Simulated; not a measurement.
# Bands by layer and vacuum level of monolayer Bi2Te3, part 3 of 3

Aim: the bands that angle-resolved photoemission would see on monolayer Bi2Te3, and the vacuum level.

DFT, PBEsol, plane-wave PAW, default files, scalar-relativistic (the session's first sound run).

So far, gap on the k-mesh (eV): step 2 (the crystal that the slab is cut from) 0.237.

## 4. Bands by layer (continued)

Window up to 6.0 eV. Shell moments, by row:

```
element  shell  occupied states an atom  centre of occupied part (eV)  rms width of occupied part (eV)  centre up to the window's top (eV)  rms width up to the window's top (eV)
     Te     5s                    1.879                        -9.602                            2.196                               -8.92                                  3.521
     Te     5p                    4.312                        -1.953                            2.179                             -0.5942                                  2.961
     Bi     6s                    1.965                        -9.472                            3.172                              -9.303                                  3.453
     Bi     6p                    2.655                         -3.61                            2.769                            -0.06767                                  3.845
     Bi     5d                    9.998                        -22.49                           0.6157                              -22.49                                 0.6648
```

Recipe: projected DOS times atomic cross section and asymmetry factor (unpolarised light, 45° from the beam), occupied states only, Fermi edge at 77 K, a Lorentzian width of 0.05 eV growing by 0.05 eV per eV of binding energy, and a resolution of 0.3 eV. Each atom is damped by exp[−depth/(λ cos θ)], θ = 60° from the normal, λ from the universal curve. Curves are cut 10 eV under the photon energy, above any shell that the free atom's threshold puts out of reach, or at the lower edge of the window: 11.2 eV at 21.2 eV, 24.4 eV at 60 eV, 24.4 eV at 150 eV, 24.4 eV at 1486.7 eV and 24.4 eV at 8047.8 eV. Matrix elements of the solid and inelastic losses aren't modelled, nor non-dipole terms, which matter above 3 keV.

How the area divides among the shells (%):

```
shell  21.2 eV  60 eV  150 eV  1486.7 eV  8047.8 eV
Te 5s      0.8    0.6    10.6        4.5        8.4
Te 5p     68.3    1.5    14.9        8.1        9.0
Bi 6s      4.9    0.1     2.8        2.1        5.3
Bi 6p     26.0    0.5     3.3        1.9        4.3
Bi 5d      0.0   97.3    68.4       83.3       73.0
```

Regions along c: top from 12.6 to 18.9 Å, middle from 9.9 to 12.6 Å.

States with weight above 0.08 nearest the zero at K of the zone, within the window kept, -7.5 to 5.6 eV (levels that the program groups as degenerate share a row):

```csv
E (eV),"weight, total","weight, top","weight, middle"
-4.13,1.00,0.37,0.27
-3.69,2.00,0.47,1.07
-2.99,1.00,0.47,0.05
-2.22,2.00,0.87,0.27
-1.06,1.00,0.33,0.35
-0.32,2.00,0.66,0.69
2.13,1.00,0.43,0.13
2.71,2.00,0.79,0.41
4.10,1.00,0.36,0.27
4.63,2.00,0.61,0.78
```

States with weight above 0.08 nearest the zero at Γ of the zone, within the window kept, -7.5 to 5.6 eV (levels that the program groups as degenerate share a row):

```csv
E (eV),"weight, total","weight, top","weight, middle"
-1.55,1.00,0.27,0.47
-1.24,2.00,0.53,0.94
-0.90,2.00,0.93,0.14
-0.73,1.00,0.43,0.13
-0.49,1.00,0.43,0.14
-0.37,2.00,0.62,0.76
0.87,1.00,0.31,0.38
1.55,2.00,0.81,0.37
2.31,1.00,0.29,0.41
2.62,2.00,0.77,0.47
```

States with weight above 0.08 nearest the zero at M of the zone, within the window kept, -7.5 to 5.6 eV (levels that the program groups as degenerate share a row):

| E (eV) | weight, total | weight, top | weight, middle |
| --- | --- | --- | --- |
| -2.93 | 1.00 | 0.28 | 0.44 |
| -2.76 | 1.00 | 0.29 | 0.41 |
| -1.99 | 1.00 | 0.47 | 0.06 |
| -1.72 | 1.00 | 0.42 | 0.17 |
| -0.92 | 1.00 | 0.33 | 0.34 |
| -0.61 | 1.00 | 0.39 | 0.22 |
| -0.53 | 1.00 | 0.28 | 0.43 |
| 1.54 | 1.00 | 0.40 | 0.21 |
| 2.34 | 1.00 | 0.41 | 0.18 |
| 2.48 | 1.00 | 0.41 | 0.18 |

The largest force component on a free atom is 0.080 eV/Å. The relaxation held a dispersion term that this run leaves out, so the two needn't agree; the term doesn't enter the levels.

## 5. With spin–orbit coupling

This step: DFT, PBEsol, plane-wave PAW, default files, with spin-orbit coupling.

Spin–orbit coupling splits and shifts levels of heavy atoms, so the bands are solved again with spinors.

input.yaml

```yaml
crystal:
  lattice:
    - [4.386, 0.0, 0.0]
    - [-2.193, 3.798387421, 0.0]
    - [0.0, 0.0, 22.5530903334]
  atoms:
    - { symbol: Te, position: [0.3333333333, 0.6666666667, 0.6625196658] }
    - { symbol: Bi, position: [0.0, 0.0, 0.5875517698] }
    - { symbol: Te, position: [0.6666666667, 0.3333333333, 0.5] }
    - { symbol: Bi, position: [0.3333333333, 0.6666666667, 0.4124482302] }
    - { symbol: Te, position: [0.0, 0.0, 0.3374803342] }
kpoints:
  mp_grid: { grid: [6, 6, 1] }
  band_path:
    path:
      - [0.3333333333333, 0.3333333333333, 0.0]
      - [0.0, 0.0, 0.0]
      - [0.5, 0.0, 0.0]
      - [0.3333333333333, 0.3333333333333, 0.0]
    npoints: 20
scf:
  occupations: { method: fermi_dirac, width: 0.02 }
  n_extra_bands: 22
hamiltonian:
  xc: pbesol
  pseudopotentials: { kind: paw_fr }
output:
  forces: true
  write_potential: true
  volumetric_format: []
  fatbands: true
magnetization:
  noncollinear: true
  spin_orbit: true
```

Run with:

```sh
> dft run input.yaml --threads 4 --pin off --max-ram 10240MiB --backend cpu --events-out ev --progress --plain --runs-dir out
```

Numbers of over 12 decimals in the logs are rounded to 6 here.

Output:

```text
[...]
non-collinear run that drives no moment, with spin-orbit: no starting moment large enough to seed its density (crystal.atoms[].spin), no starting occupations that ask for one, no magnetisation constraint and no magnetic field, so the semilocal B_xc is pinned to zero
Crystal: 5 atoms, lattice volume = 375.728 Å³
Basis set: ecut = 420 eV, 7437 PW (Γ), exchange–correlation on 60×60×320 points (8 copies of the dense FFT grid, shifted against one another)
Bands: 100, of which v1, the nominal top of the filled ones, is band 78 counted from 1 (77 counted from 0)
Symmetry: 12 space group operations + 12 with time reversal
[...]
k-points: 7 of 36
Projection manifold: j_resolved (fully-relativistic pseudo-atomic orbitals)
[...]
SCF iter   1: F=—  HF=-45279.068786 eV  |F-HF|=—  |Δ(HF+E_count)|=         —  Δρ=1.10e-2  dr2=8.59e-1  dr2_m=0.00e0 (ungated)  ethr=1.14e-3  |M|=0.00e0 ∫|m|=0.00e0 μB  |m|>n=0.0e0 m-floor=0.0e0 τ_xc=0.0e0  β_m=0.30  ⟨swp⟩=7.0  Hψ=2401  notcnv=0  defer=6
[...]
spin=Noncollinear: Resta preconditioning applied to the charge; magnetization (m_x, m_y, m_z) channels mix plain (no charge-response kernel on spin).
SCF iter   2: F=—  HF=-45278.908477 eV  |F-HF|=—  |Δ(HF+E_count)|=   1.60e-1  Δρ=6.86e-3  dr2=2.66e-1  dr2_m=0.00e0 (ungated)  ethr=1.10e-3  |M|=0.00e0 ∫|m|=0.00e0 μB  |m|>n=0.0e0 m-floor=0.0e0 τ_xc=0.0e0  β_m=0.44  ⟨swp⟩=2.7  Hψ=439  notcnv=0  defer=36
[...]
SCF iter   8: F=-45278.857776 eV  HF=-45278.857776 eV  |F-HF|=1.16e-8  |Δ(HF+E_count)|=   2.01e-6  Δρ=3.45e-6  dr2=7.07e-8  dr2_m=0.00e0 (ungated)  ethr=1.28e-10  |M|=0.00e0 ∫|m|=0.00e0 μB  |m|>n=0.0e0 m-floor=0.0e0 τ_xc=0.0e0  ⟨swp⟩=20.1  Hψ=3577  notcnv=0
SCF 1 converged in 8 iterations: F = -45278.857776 eV  dr2 = 7.07e-8
[...]
SCF converged after 8 iterations
Magnetization: |M| = 0.0000 μB,  M = (+0.0000, +0.0000, +0.0000) μB
Absolute magnetization: 0.0000 μB (∫|m|)
  site 0: m = (+0.0000, +0.0000, +0.0000) μB, |m| = 0.0000 μB  (R = 1.26 Å)
  site 1: m = (+0.0000, +0.0000, +0.0000) μB, |m| = 0.0000 μB  (R = 1.26 Å)
  site 2: m = (+0.0000, +0.0000, +0.0000) μB, |m| = 0.0000 μB  (R = 1.32 Å)
  site 3: m = (+0.0000, +0.0000, +0.0000) μB, |m| = 0.0000 μB  (R = 1.26 Å)
  site 4: m = (+0.0000, +0.0000, +0.0000) μB, |m| = 0.0000 μB  (R = 1.26 Å)
Free energy (F): -45278.857776 eV
[...]
Internal energy: -45278.857323 eV  (E = F + TS)
E sigma→0 (E₀):  -45278.857550 eV
Entropy (-TS):   -0.000453 eV (-0.091 meV/atom)
Fermi energy:    1.037939 eV
[...]
--- Forces (eV/Å), atoms counted from 1 ---
  atom   1  Te    -0.00000000     0.00000000     0.16944289
  atom   2  Bi    -0.00000000    -0.00000000     0.03135573
  atom   3  Te     0.00000000     0.00000000     0.00000000
  atom   4  Bi     0.00000000     0.00000000    -0.03135573
  atom   5  Te     0.00000000    -0.00000000    -0.16944289
  max |Σ_I F_I| component: 5.55e-17 eV/Å
--- Band table (eV; the first three rows and the last of 7) ---
  k-point 0: bands = [... 74 lower, 0.5706, 0.5706, 0.7317, 0.7317, 1.1015, 1.1015, 2.1342, 2.1342, ... 18 higher]
  k-point 1: bands = [... 74 lower, 0.6039, 0.6039, 0.9378, 0.9378, 1.7903, 1.7903, 2.4698, 2.4698, ... 18 higher]
  k-point 2: bands = [... 74 lower, 0.3868, 0.3868, 0.6336, 0.6336, 2.0723, 2.0723, 3.2101, 3.2101, ... 18 higher]
  k-point 6: bands = [... 74 lower, 0.4982, 0.4982, 0.5132, 0.5132, 2.6764, 2.6764, 3.1038, 3.1038, ... 18 higher]
```

Wall time 4.5 min (4 threads of Arm Neoverse V1, shared host); peak memory 3.3 GiB.

This step gave:

| Property | Result |
| --- | --- |
| free energy | -45278.8578 eV |
| energy at zero smearing | -45278.8575 eV |
| Fermi energy | 1.038 eV |
| gap on the k-mesh | 0.1637 eV |
| gap on the path | 0.1539 eV |
| least direct gap on the path | 0.3698 eV |
| valence top on path | 0.0099 eV |
| ionisation potential, upper face | 5.341 eV |
| upper vacuum level less the lowest empty level (Kohn–Sham affinity) | 5.178 eV |
| ionisation potential, lower face | 5.341 eV |

The electronic bands at the labelled points (eV, zero at the valence-band maximum; v1 is the highest filled band, c1 the lowest empty one):

| point | v4 | v3 | v2 | v1 | c1 | c2 | c3 | c4 |
| --- | --- | --- | --- | --- | --- | --- | --- | --- |
| K | -0.44 | -0.44 | -0.42 | -0.42 | 1.74 | 1.74 | 2.17 | 2.17 |
| halfway | -0.33 | -0.33 | -0.23 | -0.23 | 1.39 | 1.39 | 1.75 | 1.75 |
| Γ | -0.37 | -0.37 | -0.21 | -0.21 | 0.16 | 0.16 | 1.20 | 1.20 |
| halfway | -0.47 | -0.47 | -0.07 | -0.07 | 1.03 | 1.03 | 2.02 | 2.02 |
| M | -0.67 | -0.67 | -0.43 | -0.43 | 1.10 | 1.10 | 2.32 | 2.32 |
| halfway | -0.68 | -0.68 | -0.33 | -0.33 | 1.56 | 1.56 | 2.11 | 2.11 |
| K | -0.44 | -0.44 | -0.42 | -0.42 | 1.74 | 1.74 | 2.17 | 2.17 |

Side by side:

```csv
quantity,this run,base run,difference
"ionisation potential, upper face (eV)",5.3412,5.4703,-0.129
upper vacuum level less the lowest empty level (Kohn–Sham affinity) (eV),5.1775,4.6456,0.532
gap on the path (eV),0.1539,0.82470,-0.671
gap on the k-mesh (eV),0.16373,0.86676,-0.703
```

The two runs differ clearly in the gap on the path: 0.154 eV against 0.825 eV.

## 6. Results

```json
{
 "ionisation potential": "5.47 eV",
 "electron affinity (Kohn–Sham)": "4.65 eV"
}
```

The valence top of monolayer Bi2Te3 lies 5.47 eV below the vacuum and the lowest empty level 4.65 eV without spin–orbit coupling (5.34 and 5.18 eV with it). The gap on the path is indirect, from a point between K and Γ to Γ; with spin–orbit coupling it is indirect, from a point between Γ and M to Γ, 0.15 eV. The scalar-relativistic gap is 0.59 eV wider than in the crystal as given, the usual direction, since the bands that disperse along the stacking narrow in few sheets; relaxation of the sheet may add to it. At 21.2 eV the valence spectrum has its highest listed peaks within 10.8 eV at 0.3 eV (Te 5p), 1.9 eV (Te 5p) and 2.9 eV (Te 5p). At 1486.7 eV the valence spectrum has its highest listed peaks within 13 eV at 0.3 eV (Te 5p), 1.9 eV (Te 5p), 2.9 eV (Te 5p) and 10.1 eV (Te 5s), and the deeper Bi 5d line at 22.5 eV is higher still (without the spin–orbit splitting that a measurement shows). The shell named is the one with most of the intensity, cross sections included, not always the one with most states there. With spin-orbit coupling on, the ionisation potential moves from 5.47 to 5.34 eV. The in-plane lattice is the parent's, not this functional's own, and band edges are sensitive to such strain. Where the k-mesh misses a band edge that the path finds, ionisation potential and affinity are moved to the path's edges (step: bands). Semilocal functionals put filled localised shells such as Bi 5d too near the top of the filled states. The affinity uses the Kohn–Sham gap, which is too small, so the true affinity is lower and the true ionisation potential usually higher.

[Logs are printed without paths, hosts, clocks, repeated set-up lines and the standing remarks that a program may print on its own settings, such as how far it seeks lower states.]

[Hosts, paths, dates, database ids (printed as entryN), source tags and the programs' standing remarks are cut or masked in the printed files.]

[Maps of the electrostatic potential energy from the program leave out the sawtooth potential of an applied field or a dipole correction, so their vacuum need not be flat; work functions include it.]
